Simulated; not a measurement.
# Optical spectrum of SiC (Moissanite 3C), level by level, part 2 of 2

Aim: to see which settings the spectrum of SiC (Moissanite 3C) depends on, and what each costs.

DFT, PBE, plane-wave PAW, default files, scalar-relativistic, independent-particle optical response without local fields.

So far. Step 4 (Hybrid HSE06): Against “base functional on a coarse mesh, 9×9×9”: ε∞ goes from 7.25 to 5.96 and the least direct gap goes from 4.62 to 5.72 eV, at 131 times that run's time. Step 5 (Functional r2SCAN): ε∞ goes from 7.19 to 6.54, the least direct gap goes from 4.55 to 5.05 eV, the onset goes from 4.55 to 5.05 eV and the main peak goes from 6.87 to 7.48 eV, at 1.5 times the base run's time.

In doubt: masses and optical values from hybrid runs of this build are listed as unsure, which bears on optical spectra.

## (6) Functional LDA (continued)

Level of this step: DFT, LDA, plane-wave PAW, default files, scalar-relativistic, independent-particle optical response without local fields.

The Im ε has structure finer than the step of the table below, so its rows give means over 0.5 eV, whole bins alone (the curve runs from 0 to 20 eV). Peaks (eV: height): base run 6.85: 27.4, 8.15: 16.9; functional LDA 6.80: 27.9, 8.10: 17.2.

The runs together. Table of Im ε by photon energy; means over each step:

| photon energy (eV) | base run | functional LDA |
| --- | --- | --- |
| 4.0 | 0 | 0 |
| 4.5 | 0.565 | 0.727 |
| 5.0 | 3.15 | 3.44 |
| 5.5 | 6.17 | 6.81 |
| 6.0 | 10.6 | 11.6 |
| 6.5 | 19.2 | 21.1 |
| 7.0 | 23.1 | 21.4 |
| 7.5 | 9.60 | 9.58 |
| 8.0 | 12.7 | 14.0 |
| 8.5 | 14.3 | 13.6 |
| 9.0 | 9.90 | 9.49 |
| 9.5 | 7.68 | 7.36 |
| 10.0 | 5.88 | 5.63 |
| 10.5 | 4.47 | 4.29 |
| 11.0 | 3.58 | 3.46 |
| 11.5 | 2.84 | 2.74 |
| 12.0 | 2.79 | 2.74 |
| 12.5 | 2.28 | 2.21 |
| 13.0 | 1.92 | 1.85 |
| 13.5 | 1.57 | 1.53 |
| 14.0 | 1.43 | 1.41 |
| 14.5 | 1.31 | 1.29 |
| 15.0 | 1.17 | 1.15 |
| 15.5 | 1.01 | 0.974 |
| 16.0 | 0.782 | 0.734 |
| 16.5 | 0.613 | 0.593 |
| 17.0 | 0.526 | 0.516 |
| 17.5 | 0.479 | 0.473 |
| 18.0 | 0.440 | 0.434 |
| 18.5 | 0.411 | 0.403 |
| 19.0 | 0.331 | 0.313 |
| 19.5 | 0.266 | 0.261 |

ε∞ goes from 7.19 to 7.30, the least direct gap goes from 4.55 to 4.51 eV, the onset goes from 4.55 to 4.51 eV and the main peak goes from 6.87 to 6.81 eV, at about the same cost.

## (7) Functional PBEsol

The cell stays as it is, so only the potential changes with the functional.

This step: DFT, PBEsol, plane-wave PAW, default files, scalar-relativistic, independent-particle optical response without local fields.

Input file input.yaml:

```yaml
crystal:
  lattice:
    - [0.0, 2.179, 2.179]
    - [2.179, 0.0, 2.179]
    - [2.179, 2.179, 0.0]
  atoms:
    - { symbol: Si, position: [0.0, 0.0, 0.0] }
    - { symbol: C, position: [0.75, 0.75, 0.75] }
kpoints:
  mp_grid: { grid: [9, 9, 9] }
scf:
  occupations: { method: fixed }
hamiltonian:
  xc: pbesol
  pseudopotentials: { kind: paw }
output:
  optics:
    e_range: [0, 20]
    de: 0.05
    sigma: 0.1
    nscf_kmesh: { grid: [12, 12, 12] }
    bands: { spectra_wanted_up_to: 20 }
```

On the command line:

```bash
$ dft run input.yaml --threads 4 --pin off --max-ram 8192MiB --backend cpu --events-out ev --progress --plain --runs-dir out
```

Numbers of over 12 decimals in the logs are rounded to 6 here.

Log:

```text
[...]
Crystal: 2 atoms, lattice volume = 20.692 Å³
Basis set: ecut = 420 eV, 411 PW (Γ)
Bands: 8, of which v1, the nominal top of the filled ones, is band 4 counted from 1 (3 counted from 0)
[...]
k-points: 35 of 729 (time reversal used)
[...]
SCF 1 converged in 7 iterations: F = -868.705696 eV  dr2 = 2.18e-13
[...]
SCF converged after 7 iterations
Free energy (F): -868.705696 eV
[...]
Fermi energy:    9.418592 eV
[...]
(head of the table of spectra)
# eps_inf(xx yy zz) = 7.353074 7.353074 7.353074
# eps_inf_bands = all
# eps_inf_summed_bands(xx yy zz) = 7.327704 7.327704 7.327704
# eps_inf_completed(xx yy zz) = 7.353074 7.353074 7.353074
# k_sum = mesh_cells
# eps2_relative_error = 0.0009
# eps_inf_relative_error = 0.0037
# f_sum_n_eff(xx yy zz) = 6.792101 6.792101 6.792101 of n_electrons = 8.000000
# f_sum_n_eff_momentum_only(xx yy zz) = 7.927481 7.927481 7.927481
# n_bands = 16
# n_bands_set_by = photon_energy
# valid_up_to_ev = 28.488694
# evaluated_top_ev = 49.400000
# all_electron_strengths = true
# band_completion = completed
# lanczos_steps = 7
# wanted_up_to_ev = 20.000000
# change_inside_cells = 0.0007 (estimated)
```

It took 3.1 s on 4 threads of Arm Neoverse V2, shared host; peak memory 0.46 GiB; 11 s of CPU time.

Numbers from this step:

| Quantity | Value |
| --- | --- |
| electronic dielectric constant ε∞, mean over x, y and z (by symmetry where fewer were run) | 7.353 |
| absorption onset, first axis (α over 10⁴ cm⁻¹, or the direct gap if that lies higher) | 4.453 eV |
| main peak of Im epsilon, first axis | 6.798 eV |
| least direct gap on the mesh | 4.453 eV |
| electrons in the f-sum | 6.792 |

The Im ε has structure finer than the step of the table below, so its rows give means over 0.5 eV, whole bins alone (the curve runs from 0 to 20 eV). Peaks (eV: height): base run 6.85: 27.4, 8.15: 16.9; functional PBEsol 6.80: 27.5, 8.10: 17.1.

The runs together. The Im ε by photon energy; means over each step:

| photon energy (eV) | base run | functional PBEsol |
| --- | --- | --- |
| 4.0 | 0 | 6.6e-5 |
| 4.5 | 0.565 | 0.991 |
| 5.0 | 3.15 | 3.68 |
| 5.5 | 6.17 | 7.06 |
| 6.0 | 10.6 | 11.7 |
| 6.5 | 19.2 | 21.3 |
| 7.0 | 23.1 | 21.1 |
| 7.5 | 9.60 | 9.38 |
| 8.0 | 12.7 | 14.0 |
| 8.5 | 14.3 | 13.7 |
| 9.0 | 9.90 | 9.58 |
| 9.5 | 7.68 | 7.42 |
| 10.0 | 5.88 | 5.67 |
| 10.5 | 4.47 | 4.32 |
| 11.0 | 3.58 | 3.48 |
| 11.5 | 2.84 | 2.80 |
| 12.0 | 2.79 | 2.76 |
| 12.5 | 2.28 | 2.21 |
| 13.0 | 1.92 | 1.86 |
| 13.5 | 1.57 | 1.54 |
| 14.0 | 1.43 | 1.41 |
| 14.5 | 1.31 | 1.27 |
| 15.0 | 1.17 | 1.14 |
| 15.5 | 1.01 | 0.981 |
| 16.0 | 0.782 | 0.748 |
| 16.5 | 0.613 | 0.597 |
| 17.0 | 0.526 | 0.515 |
| 17.5 | 0.479 | 0.471 |
| 18.0 | 0.440 | 0.433 |
| 18.5 | 0.411 | 0.401 |
| 19.0 | 0.331 | 0.320 |
| 19.5 | 0.266 | 0.259 |

ε∞ goes from 7.19 to 7.35, the least direct gap goes from 4.55 to 4.45 eV, the onset goes from 4.55 to 4.45 eV and the main peak goes from 6.87 to 6.80 eV, at about the same cost.

## (8) Cost and result

Times are for 4 threads of Arm Neoverse V2, shared host. Results by setting:

| no. | run | electronic dielectric constant ε∞, mean over x, y and z (by symmetry where fewer were run) | least direct gap on the mesh (eV) | time | memory (GiB) |
| --- | --- | --- | --- | --- | --- |
| 1 | spectrum | 7.195 | 4.545 | 2.9 s | 0.46 |
| 2 | base functional on a coarse mesh, 9×9×9 (k not converged) | 7.254 | 4.621 | 0.91 s | 0.25 |
| 3 | hybrid HSE06 (k not converged) | 5.963 | 5.721 | 2 min | 0.57 |
| 4 | functional r2SCAN | 6.539 | 5.046 | 4.3 s | 0.53 |
| 5 | functional LDA | 7.297 | 4.510 | 3 s | 0.46 |
| 6 | functional PBEsol | 7.353 | 4.453 | 3.1 s | 0.46 |

## (9) What came out

```yaml
electronic_dielectric_constant_eps_infinity_mean_over_x_y_and_z_by_symmetry_where_fewer_were_run_independent_particles: 7.19
absorption_onset_first_axis_alpha_over_1e4_cm_minus1_or_the_direct_gap_if_that_lies_higher: 4.55 eV
main_peak_of_im_epsilon_first_axis: 6.87 eV
```

**Reading.** ε∞ moves most in “hybrid HSE06, against base functional on a coarse mesh, 9×9×9” (-18 %), “functional r2SCAN” (-9 %) and “functional PBEsol” (+2 %). Lines 0.1 eV wide carry a tail of absorption under the direct gap, past the threshold already at 4.48 eV. Across the runs of step 8 the electronic dielectric constant ε∞, mean over x, y and z (by symmetry where fewer were run) runs from 5.96 (hybrid HSE06 (k not converged)) to 7.35 (functional PBEsol), while the wall time spans a factor of 131. Excitons and phonon-assisted transitions are missing, and so are local fields; PBE gaps are as a rule too small, which pulls the onset down and ε∞ up. In the base run ε includes the program's bounded estimate of what the bands above those summed add.

Comparison with the measured values:

| quantity | measured | PBE, no local fields | r2SCAN, no local fields | LDA, no local fields | PBEsol, no local fields |
| --- | --- | --- | --- | --- | --- |
| ε∞ (mean of the tensor) | 6.49 | 7.19 (+10.9 %) | 6.54 (+0.8 %) | 7.30 (+12.4 %) | 7.35 (+13.3 %) |

Measured values from arxiv:astro-ph/9903031 (1999).

Verdict: The ε∞ is off by +10.9 % at PBE, no local fields. Of the levels listed, nearest comes r2SCAN, no local fields (+0.8 %). No cell relaxation is part of this session. Limits of convergence are named above.

[Logs are printed without paths, hosts, clocks, repeated set-up lines and the standing remarks that a program may print on its own settings, such as how far it seeks lower states.]

[Hosts, paths, dates, database ids (printed as entryN), source tags and the programs' standing remarks are cut or masked in the printed files.]
